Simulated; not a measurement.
# What AlCu (Pm-3m) distorts into, part 2 of 2

Wanted: the energy along a soft mode of AlCu (Pm-3m) and the structure at the end.

DFT PBEsol, scalar-relativistic, plane waves, PAW.

So far, highest frequency on the path or at a solved wavevector (cm⁻¹): step 2 (response at finite wavevector) 330. Also lowest frequency on the path (cm⁻¹): step 2 -49.2.

### Step 5. Energy along the mode, all amplitudes (two of the runs are shown above)

An imaginary frequency means negative curvature, so the energy should fall and then rise again as anharmonic terms take over.

Numbers from this step:

```
depth at the lowest point sampled  : 1.71 meV/atom
largest atomic shift at that point : 0.14 Å
```

The energy from the parent by largest atomic shift:

| largest atomic shift (Å) | energy from the parent (meV/atom) |
| --- | --- |
| 0.0000 | 0 |
| 0.0400 | -0.27 |
| 0.0800 | -1.10 |
| 0.1400 | -1.71 |
| 0.2200 | 6.07 |

Displacement at unit largest shift by atom:

| atom | x (Å) | y (Å) | z (Å) | size |
| --- | --- | --- | --- | --- |
| Al1 | 0.00 | 0.00 | 0.73 | 0.73 |
| Al2 | 0.00 | 0.00 | -0.73 | 0.73 |
| Cu3 | 0.00 | 1.00 | 0.00 | 1.00 |
| Cu4 | 0.00 | -1.00 | 0.00 | 1.00 |

The lowest of the steps tried is at 0.14 Å, 1.71 meV/atom below the parent; the bottom of the well need not coincide with a step.

### Step 6. Relaxation from the frozen mode

Starting from the lowest point found, all atoms and the cell are let go, so that strain and other modes of the same symmetry can join in.

input.yaml

```yaml
crystal:
  lattice:
    - [-2.9551046821, 0.0, 0.0]
    - [0.0, -2.9551046821, -2.9551046821]
    - [0.0, -2.9551046821, 2.9551046821]
  atoms:
    - { symbol: Al, position: [0.0, 0.4826575086, 0.5173424914] }
    - { symbol: Al, position: [0.0, 1.0173424914, -0.0173424914] }
    - { symbol: Cu, position: [0.5, -0.0236878241, 0.4763121759] }
    - { symbol: Cu, position: [0.5, 0.5236878241, 0.0236878241] }
kpoints:
  mp_grid: { grid: [14, 10, 10] }
hamiltonian:
  xc: pbesol
scf:
  occupations: { method: methfessel_paxton, width: 0.15 }
output:
  forces: true
  stress: true
  eigenvalues: true
relax:
  adjacent_minimum: "off"
  f_tol: 0.002
  max_steps: 120
  cell: { stress_tol: 0.03 }
```

The run is started by

```bash
$ dft run input.yaml --threads 4 --pin off --max-ram 7168MiB --backend cpu --events-out ev --progress --plain --runs-dir out
```

Numbers of over 12 decimals in the logs are rounded to 6 here.

The log of the run:

```text
[...]
Crystal: 4 atoms, lattice volume = 51.612 Å³
Basis set: ecut = 420 eV, 985 PW (Γ), exchange–correlation on 40×60×60 points (8 copies of the dense FFT grid, shifted against one another)
Bands: 27, of which v1, the nominal top of the filled ones, is band 22 counted from 1 (21 counted from 0)
Symmetry: 8 space group operations
[...]
k-points: 248 of 1400
[...]
SCF iter   1: F=—  HF=-14227.286433 eV  |F-HF|=—  |Δ(HF+E_count)|=         —  Δρ=1.73e-2  dr2=8.00e-2  ethr=1.77e-3  ⟨swp⟩=5.3  Hψ=28223  notcnv=0
[...]
SCF iter   7: F=-14227.270003 eV  HF=-14227.270003 eV  |F-HF|=7.68e-9  |Δ(HF+E_count)|=   3.02e-7  S|Δr|=    0.00e0  Δρ=3.36e-6  dr2=7.40e-9  ethr=2.27e-10  ⟨swp⟩=6.3  Hψ=29605  notcnv=0
SCF 1 converged in 7 iterations: F = -14227.270003 eV  dr2 = 7.40e-9
[...]
relax step   1: F+E_penalty+E_count = -14227.27000269 eV  Δ(F+E_penalty+E_count) = +0.000e0 eV  max|allowed force component| = 3.326e-2 eV/Å  Δτ_max = 0.0000 Å  P = +0.490 GPa  Ω = 51.612 Å³  (7 SCF iters, dr2 threshold 1.00e-7 eV, accepted)
Crystal: 4 atoms, lattice volume = 51.720 Å³
Basis set: ecut = 420 eV, 997 PW (Γ), exchange–correlation on 40×60×60 points (8 copies of the dense FFT grid, shifted against one another)
[...]
SCF iter   5: F=-14227.281116 eV  HF=-14227.281116 eV  |F-HF|=1.44e-9  |Δ(HF+E_count)|=   2.48e-7  S|Δr|=    0.00e0  Δρ=9.53e-6  dr2=4.08e-8  ethr=9.09e-10  ⟨swp⟩=5.1  Hψ=30076  notcnv=0
SCF 2 converged in 5 iterations: F = -14227.281116 eV  dr2 = 4.08e-8
relax step   2: F+E_penalty+E_count = -14227.28111649 eV  Δ(F+E_penalty+E_count) = -1.111e-2 eV  max|allowed force component| = 2.733e-2 eV/Å  Δτ_max = 0.0017 Å  P = +0.158 GPa  Ω = 51.720 Å³  energy of the carried Pulay correction = -4.963e-5 eV  (5 SCF iters, dr2 threshold 4.00e-7 eV, accepted)
Crystal: 4 atoms, lattice volume = 51.993 Å³
Basis set: ecut = 420 eV, 1009 PW (Γ), exchange–correlation on 40×60×60 points (8 copies of the dense FFT grid, shifted against one another)
[...]
SCF iter   6: F=-14227.321250 eV  HF=-14227.321250 eV  |F-HF|=2.73e-8  |Δ(HF+E_count)|=   9.89e-8  S|Δr|=    0.00e0  Δρ=2.84e-5  dr2=2.57e-7  ethr=9.09e-10  ⟨swp⟩=7.0  Hψ=34800  notcnv=0
SCF 3 converged in 6 iterations: F = -14227.321250 eV  dr2 = 2.57e-7
relax step   3: F+E_penalty+E_count = -14227.32125002 eV  Δ(F+E_penalty+E_count) = -4.013e-2 eV  max|allowed force component| = 1.723e-1 eV/Å  Δτ_max = 0.0071 Å  P = -0.534 GPa  Ω = 51.993 Å³  energy of the carried Pulay correction = -1.747e-4 eV  (6 SCF iters, dr2 threshold 4.00e-7 eV, accepted)
[... from here on, the SCF cycles and remarks between the steps are left out ...]
relax step   4: F+E_penalty+E_count = -14227.35126358 eV  Δ(F+E_penalty+E_count) = -3.001e-2 eV  max|allowed force component| = 6.826e-2 eV/Å  Δτ_max = 0.0814 Å  P = +1.528 GPa  Ω = 51.463 Å³  energy of the carried Pulay correction = +6.831e-5 eV  (7 SCF iters, dr2 threshold 4.00e-7 eV, accepted)
relax step   5: F+E_penalty+E_count = -14227.36764466 eV  Δ(F+E_penalty+E_count) = -1.638e-2 eV  max|allowed force component| = 2.407e-2 eV/Å  Δτ_max = 0.0053 Å  P = +0.146 GPa  Ω = 51.933 Å³  energy of the carried Pulay correction = -1.469e-4 eV  (6 SCF iters, dr2 threshold 4.00e-7 eV, accepted)
relax step   6: F+E_penalty+E_count = -14227.36834164 eV  Δ(F+E_penalty+E_count) = -6.970e-4 eV  max|allowed force component| = 6.713e-2 eV/Å  Δτ_max = 0.0090 Å  P = -0.115 GPa  Ω = 52.073 Å³  energy of the carried Pulay correction = -2.111e-4 eV  (6 SCF iters, dr2 threshold 4.00e-7 eV, accepted)
relax step   7: F+E_penalty+E_count = -14227.37036345 eV  Δ(F+E_penalty+E_count) = -2.022e-3 eV  max|allowed force component| = 4.566e-2 eV/Å  Δτ_max = 0.0081 Å  P = -0.106 GPa  Ω = 52.133 Å³  energy of the carried Pulay correction = -2.381e-4 eV  (6 SCF iters, dr2 threshold 2.82e-7 eV, accepted)
relax step   8: F+E_penalty+E_count = -14227.28925920 eV  Δ(F+E_penalty+E_count) = +8.110e-2 eV  max|allowed force component| = 5.734e-2 eV/Å  Δτ_max = 0.0309 Å  P = +0.731 GPa  Ω = 52.284 Å³  energy of the carried Pulay correction = -3.067e-4 eV  (7 SCF iters, dr2 threshold 3.52e-7 eV, rejected (line search))
relax step   9: F+E_penalty+E_count = -14227.37082958 eV  Δ(F+E_penalty+E_count) = -4.661e-4 eV  max|allowed force component| = 1.473e-2 eV/Å  Δτ_max = 0.0054 Å  P = -0.069 GPa  Ω = 52.123 Å³  energy of the carried Pulay correction = -2.339e-4 eV  (10 SCF iters, accepted)
relax step  10: F+E_penalty+E_count = -14227.37080762 eV  Δ(F+E_penalty+E_count) = +2.196e-5 eV  max|allowed force component| = 9.067e-3 eV/Å  Δτ_max = 0.0057 Å  P = -0.031 GPa  Ω = 52.159 Å³  energy of the carried Pulay correction = -2.502e-4 eV  (6 SCF iters, dr2 threshold 2.57e-7 eV, rejected (line search))
relax step  11: F+E_penalty+E_count = -14227.37113493 eV  Δ(F+E_penalty+E_count) = -3.053e-4 eV  max|allowed force component| = 9.279e-4 eV/Å  Δτ_max = 0.0024 Å  P = +0.008 GPa  Ω = 52.113 Å³  energy of the carried Pulay correction = -2.290e-4 eV  (9 SCF iters, accepted)
relax step  12: F+E_penalty+E_count = -14227.37112554 eV  Δ(F+E_penalty+E_count) = +9.389e-6 eV  max|allowed force component| = 1.580e-3 eV/Å  Δτ_max = 0.0006 Å  P = -0.049 GPa  Ω = 52.149 Å³  energy of the carried Pulay correction = -2.453e-4 eV  (5 SCF iters, dr2 threshold 2.13e-8 eV, accepted)
relax step  13: F+E_penalty+E_count = -14227.37116497 eV  Δ(F+E_penalty+E_count) = -3.943e-5 eV  max|allowed force component| = 5.792e-4 eV/Å  Δτ_max = 0.0003 Å  P = +0.007 GPa  Ω = 52.119 Å³  energy of the carried Pulay correction = -2.319e-4 eV  (5 SCF iters, dr2 threshold 3.49e-8 eV, accepted)
relax step  14: F+E_penalty+E_count = -14227.37402130 eV  Δ(F+E_penalty+E_count) = -2.856e-3 eV  max|allowed force component| = 2.155e-3 eV/Å  Δτ_max = 0.0000 Å  P = +0.119 GPa  Ω = 52.119 Å³  stress off target by 2.87e-1 GPa  SCF on the basis re-selected at this cell (its energy is not comparable with the rows above)  (7 SCF iters)
relax step  15: F+E_penalty+E_count = -14227.37411069 eV  Δ(F+E_penalty+E_count) = -8.939e-5 eV  max|allowed force component| = 1.825e-3 eV/Å  Δτ_max = 0.0005 Å  P = -0.005 GPa  Ω = 52.181 Å³  energy of the carried Pulay correction = -2.739e-5 eV  (5 SCF iters, dr2 threshold 2.05e-7 eV, accepted)
relax step  16: F+E_penalty+E_count = -14227.37411399 eV  Δ(F+E_penalty+E_count) = -3.307e-6 eV  max|allowed force component| = 4.018e-4 eV/Å  Δτ_max = 0.0004 Å  P = -0.001 GPa  Ω = 52.181 Å³  energy of the carried Pulay correction = -2.713e-5 eV  (5 SCF iters, dr2 threshold 3.91e-9 eV, accepted)
[...]
SCF iter   5: F=-14227.374139 eV  HF=-14227.374139 eV  |F-HF|=7.28e-12  |Δ(HF+E_count)|=  2.55e-11  S|Δr|=    0.00e0  Δρ=1.91e-7  dr2=1.23e-11  ethr=1.00e-12  ⟨swp⟩=5.0  Hψ=28229  notcnv=0
SCF 17 converged in 5 iterations: F = -14227.374139 eV  dr2 = 1.23e-11
relax step  17: F+E_penalty+E_count = -14227.37413877 eV  Δ(F+E_penalty+E_count) = -2.477e-5 eV  max|allowed force component| = 4.103e-4 eV/Å  Δτ_max = 0.0000 Å  P = -0.001 GPa  Ω = 52.181 Å³  stress off target by 3.40e-3 GPa  SCF on the basis re-selected at this cell (its energy is not comparable with the rows above)  (5 SCF iters)
[...]
SCF converged after 5 iterations
[...]
Free energy (F): -14227.374139 eV
[...]
Internal energy: -14227.373876 eV  (E = F + TS)
E sigma→0 (E₀):  -14227.374073 eV
Entropy (-TS):   -0.000263 eV (-0.066 meV/atom)
Fermi energy:    13.248206 eV
[...]
--- Forces (eV/Å), atoms counted from 1 ---
  atom   1  Al    -0.00000000    -0.00000000     0.00019157
  atom   2  Al     0.00000000     0.00000000    -0.00019157
  atom   3  Cu    -0.00000000    -0.00041025     0.00000000
  atom   4  Cu     0.00000000     0.00041025     0.00000000
  max |Σ_I F_I| component: 1.39e-17 eV/Å
--- Stress (GPa, compression-positive) ---
       -0.000370       0.000000       0.000000
        0.000000      -0.003396      -0.000000
        0.000000      -0.000000      -0.000144
  P = ⅓ Tr σ = -0.0013 GPa (-0.013 kbar)
--- Band table (eV; the first three rows and the last of 248) ---
  k-point 0: bands = [... 18 lower, 9.6807, 9.8270, 9.9378, 11.4487, 12.3581, 15.2606, 17.0779, 18.4979, ... 1 higher]
  k-point 1: bands = [... 18 lower, 9.6787, 9.8231, 9.9554, 11.7292, 12.6801, 14.9070, 16.4806, 19.0104, ... 1 higher]
  k-point 2: bands = [... 18 lower, 9.6729, 9.8126, 10.2156, 11.9203, 13.7105, 14.2532, 15.5788, 20.0815, ... 1 higher]
  k-point 247: bands = [... 18 lower, 10.0999, 10.1838, 10.2992, 10.8801, 13.1518, 13.3615, 13.8273, 13.8463, ... 1 higher]
--- Relaxed structure (15 steps of the walk, 13 accepted, 2 SCFs on fresh bases) ---
  F+E_penalty+E_count = -14227.37413877 eV   max|allowed force component| = 4.103e-4 eV/Å   (the final SCF, on the basis selected at the relaxed cell)
  cell:  # Å, volume = 52.1809 Å³
    - [-2.668369, 0.0, 0.0]
    - [0.0, -3.063535, -3.191631]
    - [0.0, -3.063535, 3.191631]
  atoms:
    - { symbol: Al, position: [0, 0.468178, 0.531822] }
    - { symbol: Al, position: [0, 1.031822, -0.031822] }
    - { symbol: Cu, position: [0.500000, -0.038335, 0.461665] }
    - { symbol: Cu, position: [0.500000, 0.538335, 0.038335] }
```

It took 91 s on 4 threads of Intel Xeon 6975P-C (Granite Rapids), shared host; peak memory 0.62 GiB; 5.6 min of CPU time.

Step by step:

| step | energy less that of the first step (eV) | largest force component (eV/Å) | pressure (GPa) | volume (Å³) |
| --- | --- | --- | --- | --- |
| 1 | 0.0000 | 0.0333 | 0.49 | 51.61 |
| 2 | -0.0111 | 0.0273 | 0.16 | 51.72 |
| 3 | -0.0512 | 0.1723 | -0.53 | 51.99 |
| 4 | -0.0813 | 0.0683 | 1.53 | 51.46 |
| 5 | -0.0976 | 0.0241 | 0.15 | 51.93 |
| 6 | -0.0983 | 0.0671 | -0.11 | 52.07 |
| 7 | -0.1004 | 0.0457 | -0.11 | 52.13 |
| 8 | -0.0193 | 0.0573 | 0.73 | 52.28 |
| 9 | -0.1008 | 0.0147 | -0.07 | 52.12 |
| 10 | -0.1008 | 0.0091 | -0.03 | 52.16 |
| 11 | -0.1011 | 0.0009 | 0.01 | 52.11 |
| 12 | -0.1011 | 0.0016 | -0.05 | 52.15 |
| 13 | -0.1012 | 0.0006 | 0.01 | 52.12 |
| 14* | -0.1040 | 0.0022 | 0.12 | 52.12 |
| 15 | -0.1041 | 0.0018 | -0.01 | 52.18 |
| 16 | -0.1041 | 0.0004 | 0.00 | 52.18 |
| 17* | -0.1041 | 0.0004 | 0.00 | 52.18 |

Relaxation steps marked * repeat the geometry before them on a plane-wave basis chosen anew for their cell, so energy and pressure can jump there. Relaxation steps 8, 10 were tried and not accepted.

Forces are held to the 8 operations that the run works with; a distortion that breaks them can't arise in this run.

| conventional cell, symmetrised | before | after | change |
| --- | --- | --- | --- |
| a (Å) | 5.910 | 6.127 | +3.7 % |
| b (Å) | 5.910 | 6.383 | +8.0 % |
| c (Å) | 2.955 | 2.668 | -9.7 % |
| volume (Å³/atom) | 12.90 | 13.05 | +1.1 % |

The atoms that moved most (Å, as changes of fractional coordinates times the final cell):

| atom | dx | dy | dz | length |
| --- | --- | --- | --- | --- |
| Al2 | 0.000 | 0.000 | -0.092 | 0.092 |
| Al1 | 0.000 | 0.000 | 0.092 | 0.092 |
| Cu4 | 0.000 | -0.090 | 0.000 | 0.090 |
| Cu3 | 0.000 | 0.090 | 0.000 | 0.090 |

The relaxed structure:

```xyz
4
Lattice="-2.6684 0.0000 0.0000 0.0000 -3.0635 -3.1916 0.0000 -3.0635 3.1916" Properties=species:S:1:pos:R:3 pbc="T T T"
Al    0.0000   -3.0635    0.2031
Al    0.0000   -3.0635   -3.3948
Cu   -1.3342   -1.2969    1.5958
Cu   -1.3342   -1.7666   -1.5958
```

This step gave:

- pressure: -0.001304 GPa
- volume per atom: 13.05 Å³

The distorted start has space group Cmmm; the relaxation ends in Cmmm.

### Step 7. Modes of the new phase, k-mesh 14×10×10

A relaxed structure may still be a saddle point, so its zone-centre modes are computed. No field response is asked, since the mesh shows no gap.

input.yaml, the sections that differ from step 6:

```yaml
crystal:
  lattice:
    - [-2.6683687237, 0.0, 0.0]
    - [0.0, -3.0635349786, -3.1916313491]
    - [0.0, -3.0635349786, 3.1916313491]
  atoms:
    - { symbol: Al, position: [0.0, 0.4681783902, 0.5318216098] }
    - { symbol: Al, position: [0.0, 1.0318216098, -0.0318216098] }
    - { symbol: Cu, position: [0.5, -0.0383349258, 0.4616650742] }
    - { symbol: Cu, position: [0.5, 0.5383349258, 0.0383349258] }
output:
  eigenvalues: true
phonons:
  method: dfpt
# kpoints, hamiltonian, scf: as in step 6
# relax: removed
```

The log of the run:

```text
zone centre: on kpoints.mp_grid the ground state, and the responses unless they are solved on pairs of k-points, stand on 416 of the mesh's 1400 k-points, reduced under 2 symmetry operations, with k and −k counted as one. Each operation leaves every solved displacement unchanged or reverses it
[...]
Crystal: 4 atoms, lattice volume = 52.181 Å³
Basis set: ecut = 420 eV, 1053 PW (Γ), exchange–correlation on 36×60×60 points (8 copies of the dense FFT grid, shifted against one another)
Bands: 27, of which v1, the nominal top of the filled ones, is band 22 counted from 1 (21 counted from 0)
Symmetry: 8 space group operations
k-points: 416 of 1400 (irreducible under 2 space group operations, time reversal used)
[...]
SCF iter   1: F=—  HF=-14227.387632 eV  |F-HF|=—  |Δ(HF+E_count)|=         —  Δρ=1.53e-2  dr2=6.57e-2  ethr=1.77e-3  ⟨swp⟩=5.3  Hψ=47499  notcnv=0
[...]
SCF iter   9: F=-14227.374139 eV  HF=-14227.374139 eV  |F-HF|=1.09e-11  |Δ(HF+E_count)|=  1.13e-10  S|Δr|=    0.00e0  Δρ=1.41e-7  dr2=8.80e-12  ethr=1.00e-12  ⟨swp⟩=6.0  Hψ=60215  notcnv=0
SCF 1 converged in 9 iterations: F = -14227.374139 eV  dr2 = 8.80e-12
[...]
DFPT response loops at Γ: preconditioner auto → Kerker (q_TF=auto, 2.652 Å⁻¹) (partly filled bands, converged f_vac=0.000); β = 1.00, the filter's whole step (`scf.mixing.beta` (0.50) is not read by the response loops under this deck's `scf.mixing.preconditioner`; to damp them name `kerker` or `kerker_dos`, under which they read `scf.mixing.beta`, and type it under 1.00, their step now; both keys bind the ground state too); Broyden in place of MSR1
SCF converged after 9 iterations
[...]
Free energy (F): -14227.374139 eV
[...]
Internal energy: -14227.373876 eV  (E = F + TS)
E sigma→0 (E₀):  -14227.374073 eV
Entropy (-TS):   -0.000263 eV (-0.066 meV/atom)
Fermi energy:    13.248206 eV
[...]
--- Band table (eV; the first three rows and the last of 416) ---
  k-point 0: bands = [... 18 lower, 9.6807, 9.8270, 9.9378, 11.4487, 12.3581, 15.2606, 17.0779, 18.4979, ... 1 higher]
  k-point 1: bands = [... 18 lower, 9.6787, 9.8231, 9.9554, 11.7292, 12.6801, 14.9070, 16.4806, 19.0104, ... 1 higher]
  k-point 2: bands = [... 18 lower, 9.6729, 9.8126, 10.2156, 11.9203, 13.7105, 14.2532, 15.5788, 20.0815, ... 1 higher]
  k-point 415: bands = [... 18 lower, 10.0999, 10.1838, 10.2992, 10.8801, 13.1518, 13.3615, 13.8273, 13.8463, ... 1 higher]
--- Phonons (Γ-DFPT): 6 representative perturbations + reference, on 416 of 1400 k-points (Σ response iterations 23) ---
  k mesh reduced under 2 symmetry operations, with k and −k counted as one. Each operation leaves every solved displacement unchanged or reverses it
  ASR residual: 1.505e-4 → 0.000e0 eV/Å²; symmetrization residual: 4.755e-6 eV/Å²
  ASR residual per site (eV/Å²): 1.51e-4 1.51e-4 9.63e-5 9.63e-5
  Γ frequencies (cm⁻¹): -59.19 0.00 0.00 0.00 136.74 138.32 202.46 221.83 237.65 248.50 279.16 320.57
  non-analytic LO–TO correction: not included (Born effective charges unavailable; polar crystals: no LO–TO splitting at Γ)
```

Elapsed: 2 min, on 4 threads; peak memory 2 GiB.

Numbers from this step:

* sum-rule residual before enforcement: 1.51e-4 eV/Å²
* point group: mmm
* highest optical mode at the zone centre (no LO-TO term): 320.6 cm⁻¹
* lowest optical zone-centre mode: -59.19 cm⁻¹

Patterns of degenerate modes are one choice out of their space. Modes at Γ, with each element's share of the kinetic energy (negative means imaginary):

| mode | frequency (cm⁻¹) | symmetry | Al % | Cu % |
| --- | --- | --- | --- | --- |
| 1 | -59.2 | B1g | 25 | 75 |
| 2 | 0.0 | acoustic | 30 | 70 |
| 3 | 0.0 | acoustic | 30 | 70 |
| 4 | 0.0 | acoustic | 30 | 70 |
| 5 | 136.7 | B2g | 0 | 100 |
| 6 | 138.3 | Ag | 17 | 83 |
| 7 | 202.5 | B3g | 100 | 0 |
| 8 | 221.8 | B1u | 70 | 30 |
| 9 | 237.7 | B3u | 70 | 30 |
| 10 | 248.5 | B2u | 70 | 30 |
| 11 | 279.2 | B1g | 75 | 25 |
| 12 | 320.6 | Ag | 83 | 17 |

Displacements in mode 1 (-59.2 cm⁻¹), the largest set to 1:
```
Al1  0.00  0.89  0.00
Al2  0.00 -0.89  0.00
Cu3  0.00  0.00  1.00
Cu4  0.00  0.00 -1.00
```

Displacements in mode 5 (136.7 cm⁻¹), the largest set to 1:
```
Al1  0.00  0.00  0.00
Al2  0.00  0.00  0.00
Cu3  1.00  0.00  0.00
Cu4 -1.00  0.00  0.00
```

Before it was imposed, the acoustic sum rule was missed by 1.5e-4 eV/Å². Small misses are needed for a sound result but don't prove that mesh and cutoff are converged. The lowest optical mode is imaginary, 59.2i cm⁻¹, so the energy falls along it.

### Step 8. Summary of results

```json
{"unstable mode of the parent": "q = (0, -0.5, -0.5), 49i cm⁻¹", "depth at the lowest point sampled": "1.71 meV/atom", "largest atomic shift at that point": "0.14 Å", "space group reached (within 0.01 Å)": "Cmmm", "energy gained over the parent (first relaxation, on the mesh of the frozen mode)": "27.8 meV/atom", "volume per atom, phase reached": "13.0 Å³", "lowest optical zone-centre mode, phase reached": "-59.2 cm⁻¹", "highest optical mode at the zone centre (no LO-TO term), phase reached": "321 cm⁻¹"}
```

Along this mode the structure falls into Cmmm, 27.8 meV/atom below the parent. At the parent's cell the well is 1.71 meV/atom deep on the steps tried, with its lowest point at a shift of 0.14 Å. Relaxing atoms and cell changes the gain by +26.12 meV/atom against the lowest step (energies at zero smearing). Most of the total comes from this relaxation. The new phase still has an imaginary mode at the zone centre of its cell, so it is a saddle point on the way to a lower structure. Of the 3 patterns followed to their end from this parent, this one ends 9.40 meV/atom above the lowest, Pmma. Each path keeps the symmetry of its pattern, so a lower phase may lie along a pattern not tried. With no gap, or one that is small against the smearing, the frequencies hang on the k mesh and the smearing, most of all near Kohn anomalies. A phonon run warned that its eigensolver left some bands unconverged in a pass.

[Logs are printed without paths, hosts, clocks, repeated set-up lines and the standing remarks that a program may print on its own settings, such as how far it seeks lower states.]

[Hosts, paths, dates, database ids (printed as entryN), source tags and the programs' standing remarks are cut or masked in the printed files.]
